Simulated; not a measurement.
# SnO2 (P4_2/mnm): V_O, q = 0

Aim: the structure, spin and electronic states of V_O in SnO2 (P4_2/mnm) with charge 0. The model is a cell of 96 host atoms with 1 O taken out.

Main program and level: unnamed code; plane-wave PAW DFT, PBEsol; relaxation of all atoms of a supercell; PAW set soft_1.

**1. The starting structure**

The cell holds 95 atoms: 32 Sn and 63 O. Its edges and angles: a = 11.498 Å, b = 11.498 Å, c = 13.485 Å, α = 54.1°, β = 54.1°, γ = 71.8°. It derives from SnO2 (space group P4_2/mnm). Nearest the centre at fractional (0.500, 0.500, 0.347): Sn86 at 2.07 Å, Sn2 at 2.07 Å, Sn73 at 2.07 Å, O81 at 2.61 Å, O77 at 2.92 Å, O79 at 2.92 Å, O20 at 2.92 Å, O18 at 2.92 Å.

Screening for the image-charge correction: ε∞ = (4.60, 4.60, 4.91), ε0 = (13.48, 13.48, 10.42), computed on the host (DFPT, PBEsol).

The cell's shortest repeat is 11.5 Å.

**2. Relaxing the atoms, PBEsol**

Random displacements of about 0.04 Å break the site symmetry at the start, so that the relaxation can reach a distorted minimum if there is one. Forces are taken at one point at (¼, ¼, ¼).

File q0.relax/input.yaml:

```yaml
crystal:
  lattice:
    - [0.0, 4.76781182, 3.21190266]
    - [4.76781182, 0.0, 3.21190266]
    - [4.76781182, 4.76781182, 0.0]
  atoms:
    - { symbol: Sn, position: [0.25, 0.25, 0.25] }
    - { symbol: Sn, position: [0.75, 0.75, 0.75] }
    - { symbol: Sn, position: [0.0, 0.0, 0.0] }
    - { symbol: Sn, position: [0.5, 0.5, 0.5] }
    - { symbol: O, position: [0.056272, 0.443728, 0.75] }
    - { symbol: O, position: [0.556272, 0.943728, 0.25] }
    - { symbol: O, position: [0.443728, 0.056272, 0.75] }
    - { symbol: O, position: [0.943728, 0.556272, 0.25] }
    - { symbol: O, position: [0.0, 0.0, 0.306272] }
    - { symbol: O, position: [0.5, 0.5, 0.806272] }
    - { symbol: O, position: [0.0, 0.0, 0.693728] }
    - { symbol: O, position: [0.5, 0.5, 0.193728] }
  supercell: [2, 2, 2]
  defects: [{ vacancy: 82 }]
basis:
  ecutwfc: 420
  xc_grid: 2
hamiltonian:
  xc: pbesol
  pseudopotentials: { kind: paw, paw: { folder: soft_1 }, xc_functional: pbe }
kpoints:
  mp_grid: { grid: [1, 1, 1], shift: [0.25, 0.25, 0.25] }
scf:
  occupations: { method: fixed }
  max_iter: 100
output:
  forces: true
  charged_corrections:
    epsilon: [4.6, 4.6, 4.91]
    static_epsilon: [13.48, 13.48, 10.42]
    defect_position: [0.5, 0.5, 0.346864]
relax:
  f_tol: 0.015
  max_steps: 60
  random_displacement: { amplitude: 0.04, seed: 1965 }
checkpoint:
  write: "../q0.relax.run"
  compress: false
  write_wavefunctions: true
  write_every: 100000
```

The run is started by

```
> dft run input.yaml --threads 32 --pin off --max-ram 84787MiB --backend cuda --events-out ev --progress --plain --runs-dir out --max-vram 78GiB
```

Numbers of over 12 decimals in the logs are rounded to 6 here.

The log of the run:

```text
[... repeated set-up lines and file paths are left out, and long positions are rounded to six places ...]
Engine: dft, aarch64-unknown-linux-gnu
Pseudopotentials: kind: paw
Pseudopotential: Sn, paw, valence charge 14, recommended cutoff 420 eV (normal), soft_1/Sn.paw
Pseudopotential: O, paw, valence charge 6, recommended cutoff 420 eV (normal), soft_1/O.paw
Functional definition: PBEsol
  exchange = pbesol_x
  correlation = pbesol_c
[...]
Crystal: 95 atoms, lattice volume = 1168.209 Å³
Basis set: ecut = 420 eV, 22821 PW (Γ), exchange–correlation on 160×160×192 points (8 copies of the dense FFT grid, shifted against one another)
Bands: 508, of which v1, the nominal top of the filled ones, is band 413 counted from 1 (412 counted from 0)
Symmetry: 1 space group operations
k-points: 1
Non-local potential: Sn, projectors of the file, l = 0: 2, l = 1: 2, l = 2: 2, l = 3: 1
Non-local potential: O, projectors of the file, l = 0: 2, l = 1: 2, l = 2: 1
PAW form: soft (Blöchl's): semilocal exchange-correlation on the pseudo side does not see the compensation charge
PAW frozen core: Sn, regenerated for the run's functional, and the local potential with it (the file was generated under x = pbe(κ = 0.804, μ = 0.219515), c = pbe(β = 0.066725))
PAW frozen core: O, regenerated for the run's functional, and the local potential with it (the file was generated under x = pbe(κ = 0.804, μ = 0.219515), c = pbe(β = 0.066725))
PAW one-centre angular grid: Sn, 590 points (default); XC on 64 Gauss nodes
PAW one-centre angular grid: O, 110 points (default); XC on 64 Gauss nodes
Initial density: superposition of atomic densities (chi_scale 0.1, normalization cell, long waves kept (reshape's long-wave potential 0.23 eV rms))
Initial wavefunctions: pseudopotential atomic-orbital guess
[...]
Functional: x = pbesol(κ = 0.804, μ = 0.123457), c = pbesol(β = 0.046)
SCF iter   1: F=—  HF=-225737.072916 eV  |Δ(HF+E_count)|=         —  Δρ=6.80e-2  dr2=4.00e1  Hψ=1635
preconditioner: auto → Resta (q_TF=auto, 2.575 Å⁻¹)  ε∞=3.5  [insulator: Δε(μ)=1.362 eV  Ē_g=19.775 eV  n_scr=352 (ndim 8)  ℏωp=31.2 eV  f_vac=0.000  ε∞_Penn≈3.5]
SCF iter   2: F=—  HF=-225729.291256 eV  |Δ(HF+E_count)|=    7.78e0  Δρ=3.44e-2  dr2=7.24e0  Hψ=969
[...]
SCF iter   9: F=-225728.217102 eV  HF=-225728.217102 eV  |Δ(HF+E_count)|=   3.20e-6  Δρ=1.19e-5  dr2=1.72e-6  Hψ=1675
SCF 1 converged in 9 iterations: F = -225728.217102 eV  dr2 = 1.72e-6
  greatest PAW one-centre occupation: 0.997 electrons in one spin orbital (limit 2), on the Sn atom at site 2 (counted from 0), in its partial waves of l = 2
relax step   1: F+E_penalty+E_count = -225728.21710225 eV  Δ(F+E_penalty+E_count) = +0.000e0 eV  max|allowed force component| = 1.472e0 eV/Å  Δτ_max = 0.0000 Å  (9 SCF iters, dr2 threshold 5.63e-6 eV, accepted)
[... the SCF cycles and remarks between the steps are left out from here to the last step ...]
relax step   2: F+E_penalty+E_count = -225729.38260856 eV  Δ(F+E_penalty+E_count) = -1.166e0 eV  max|allowed force component| = 5.965e-1 eV/Å  Δτ_max = 0.0931 Å  (6 SCF iters, dr2 threshold 1.00e-4 eV, accepted)
relax step   3: F+E_penalty+E_count = -225729.64562800 eV  Δ(F+E_penalty+E_count) = -2.630e-1 eV  max|allowed force component| = 1.614e-1 eV/Å  Δτ_max = 0.0531 Å  (7 SCF iters, dr2 threshold 2.22e-5 eV, accepted)
relax step   4: F+E_penalty+E_count = -225729.65710151 eV  Δ(F+E_penalty+E_count) = -1.147e-2 eV  max|allowed force component| = 1.599e-1 eV/Å  Δτ_max = 0.0817 Å  (8 SCF iters, dr2 threshold 1.91e-6 eV, accepted)
relax step   5: F+E_penalty+E_count = -225729.66403512 eV  Δ(F+E_penalty+E_count) = -6.934e-3 eV  max|allowed force component| = 2.237e-2 eV/Å  Δτ_max = 0.0389 Å  (7 SCF iters, dr2 threshold 1.87e-6 eV, accepted)
[...]
SCF iter   1: F=—  HF=-225729.661371 eV  |Δ(HF+E_count)|=         —  Δρ=2.77e-4  dr2=6.26e-4  Hψ=1137
[...]
SCF iter   2: F=—  HF=-225729.661242 eV  |Δ(HF+E_count)|=   1.29e-4  Δρ=1.30e-4  dr2=8.29e-5  Hψ=964
SCF iter   3: F=—  HF=-225729.664272 eV  |Δ(HF+E_count)|=   3.03e-3  Δρ=4.75e-5  dr2=1.84e-5  Hψ=833
SCF iter   4: F=—  HF=-225729.664272 eV  |Δ(HF+E_count)|=   3.81e-7  Δρ=1.89e-5  dr2=3.69e-6  Hψ=833
SCF iter   5: F=—  HF=-225729.664271 eV  |Δ(HF+E_count)|=   1.99e-7  Δρ=5.40e-6  dr2=3.69e-7  Hψ=833
SCF iter   6: F=-225729.664271 eV  HF=-225729.664271 eV  |Δ(HF+E_count)|=   1.79e-8  Δρ=2.46e-6  dr2=6.38e-8  Hψ=1706
SCF 6 converged in 6 iterations: F = -225729.664271 eV  dr2 = 6.38e-8
relax step   6: F+E_penalty+E_count = -225729.66427133 eV  Δ(F+E_penalty+E_count) = -2.362e-4 eV  max|allowed force component| = 3.634e-3 eV/Å  Δτ_max = 0.0050 Å  (6 SCF iters, accepted)
[...]
NSCF: frozen V_eff on 1 k-points
the band table was solved once a step of the walk had ended and its energy, with any forces and stress, was formed, with the checks that follow a solve (2656 applications of the Hamiltonian). They found nothing against the state; [...]
SCF converged after 6 iterations
Free energy (F): -225729.664271 eV
Harris-Foulkes:  -225729.664271 eV  (|F-HF|=2.33e-8)
Internal energy: -225729.664271 eV  (E = F + TS)
E sigma→0 (E₀):  -225729.664271 eV
Fermi energy:    10.050403 eV
--- Per-component energies (eV) ---
  E_band       = -2186.110261
  E_kinetic    = 16079.669325
  E_local      = -51519.599648  (includes V_loc(G=0)·N_el)
  E_nonlocal   = 8043.170868
  E_hartree    = 23375.390662
  E_xc         = -8417.341575
  E_vxc        = -8266.288924  (∫ρ·V_xc dr)
  E_paw        = -147504.226665  (= ΣΔE_a)
  E_vpaw       = -13273.898819  (= ΣTr[D̂ρ^β])
  E_aug_tail   = 0.061472  (compensation charges beyond the density's cutoff)
  E_ewald      = -65798.126715
  E_core_change = 11.338004  (= ΣΔE_core)
  E_smearing   = -0.000000  (= −TS)
  E_closure    = -0.000000  (closes the sum)
  Σ components = -225729.664271   (vs F -225729.664271, Δ=0.00e0)
--- Forces (eV/Å), atoms counted from 1 ---
  atom   1  Sn    -0.00000926     0.00057121    -0.00326254
  atom   2  Sn     0.00043688     0.00040314    -0.00276576
  [... 4 atoms left out ...]
  [... 89 more lines of this table ...]
  max |Σ_I F_I| component: 1.37e-5 eV/Å
--- Band table (eV) ---
  k-point 0: bands = ["-11.9362", "-11.8937", "-11.8788", "-11.8386", "-11.8207", "-11.7600", "-11.7558", "-11.7366", "-11.7165", [... rest cut ...]
--- Relaxed structure (6 steps of the walk, 6 accepted, 0 SCFs on fresh bases) ---
  F+E_penalty+E_count = -225729.66427133 eV   max|allowed force component| = 3.634e-3 eV/Å
  atoms:
    - { symbol: Sn, position: [0.125086, 0.125203, 0.123323] }
    - { symbol: Sn, position: [0.369611, 0.369731, 0.375866] }
    [... 4 atoms left out ...]
  [... 89 more lines of this table ...]
```

Elapsed: 5.1 s, on 1 × NVIDIA GB200 with 32 threads of Arm Neoverse V2, shared host; peak memory 1.7 GiB; 19 s of CPU time.

The steps of the relaxation:

```
step  energy less that of the first step (eV)  largest force component (eV/Å)
   1                                   0.0000                          1.4716
   2                                  -1.1655                          0.5965
   3                                  -1.4285                          0.1614
   4                                  -1.4400                          0.1599
   5                                  -1.4469                          0.0224
   6                                  -1.4472                          0.0036
```

The atoms that moved most (Å, from the sites as typed, ahead of the random displacement):

```
atom      dx      dy      dz  length
Sn86   0.089   0.089   0.000   0.125
 O20  -0.060  -0.074   0.028   0.100
 O18  -0.074  -0.060   0.028   0.099
Sn73  -0.046  -0.046   0.072   0.097
 O79  -0.057  -0.071  -0.028   0.095
 O77  -0.070  -0.057  -0.028   0.095
 Sn2  -0.043  -0.043  -0.070   0.092
 O31   0.028   0.046   0.018   0.057
```

The largest force component ends at 0.0036 eV/Å, within the tolerance of 0.015 eV/Å. The energy fell by 1.45 eV, counted from the randomly displaced start.

The atoms nearest to the centre after the run:

```
atom  distance (Å)
 Sn2         2.161
Sn73         2.168
Sn86         2.191
 O81         2.557
 O20         2.836
 O18         2.837
 O79         2.841
 O77         2.842
 O53         2.881
 O31         2.882
 O54         2.883
 O32         2.884
```

**3. A series in k-points**

File q0.kg/input.yaml:

```yaml
crystal:
  checkpoint: "../q0.relax.run"
  host: checkpoint
basis:
  ecutwfc: 420
  xc_grid: 2
hamiltonian:
  xc: pbesol
  pseudopotentials: { kind: paw, paw: { folder: soft_1 }, xc_functional: pbe }
kpoints:
  mp_grid: { grid: [1, 1, 1] }
scf:
  occupations: { method: fixed }
  max_iter: 100
output:
  forces: true
  charged_corrections:
    epsilon: [4.6, 4.6, 4.91]
    static_epsilon: [13.48, 13.48, 10.42]
    defect_position: [0.5, 0.5, 0.346864]
  eigenvalues: true
checkpoint:
  read: "../q0.relax.run"
  write: "../q0.kg.run"
  compress: false
  write_wavefunctions: false
  write_every: 100000
```

Single points on the same structure, on 1 × NVIDIA GB200 with 32 threads of Arm Neoverse V2, shared host:

```
                     setting  threads  energy less the last (eV)  largest force (eV/Å)  SCF cycles   time  peak memory (GiB)
         1x1x1 Gamma-centred       32                    -0.4048                 0.325           8  1.5 s                1.4
1x1x1 shifted 0.25 0.25 0.25       32                    -0.2916                 0.004           2  1.7 s                1.6
         2x2x2 Gamma-centred       32                     0.0904                 0.741           9    3 s                1.6
   2x2x2 shifted 0.5 0.5 0.5       32                    -0.0089                 0.545           9  2.8 s                1.5
         3x3x3 Gamma-centred       32                    -0.0075                 0.553           9  5.1 s                2.1
   4x4x4 shifted 0.5 0.5 0.5       32                     0.0000                 0.565           9   12 s                2.5
```

**4. Summary of results**

```
charge                                                                 : 0
total moment                                                           : none, the run has no spin polarisation
energy gained in the first finished relaxation of this state as set up : 1.45 eV, from the randomly displaced start
largest displacement from the ideal sites                              : 0.13 Å
atoms nearest to the centre                                            : Sn 2.16, Sn 2.17, Sn 2.19, O 2.56, O 2.84, O 2.84, O 2.84, O 2.84, O 2.88, O 2.88, O 2.88, O 2.88 Å
```

**Reading.** At charge 0 the cell relaxes by 1.45 eV from its start (a figure that depends in part on that start) in its first finished relaxation; after the last one (PBEsol) atoms stand up to 0.13 Å from the ideal sites. The energy fell by 1.447 eV from the randomly displaced start; against the sites as typed, Sn86 ends farthest off, by 0.13 Å. The character of the states at the filling edge was not obtained, because no run with that analysis finished for this charge. Keep in mind: one k-point off the zone centre stands for the whole zone; PBEsol makes the gap too small and tends to spread out bound carriers; spin–orbit coupling, which can matter with heavy atoms, is left out.

[Logs are printed without paths, hosts, clocks, repeated set-up lines and the standing remarks that a program may print on its own settings, such as how far it seeks lower states.]

[Hosts, paths, dates, database ids (printed as entryN), source tags and the programs' standing remarks are cut or masked in the printed files.]

[A defect's name tells the site on which it was built; relaxed atoms can leave that site.]

[For some hosts the program warned that the k-mesh of the response run may be too coarse for force constants and the static dielectric constant; such warnings are not shown here.]
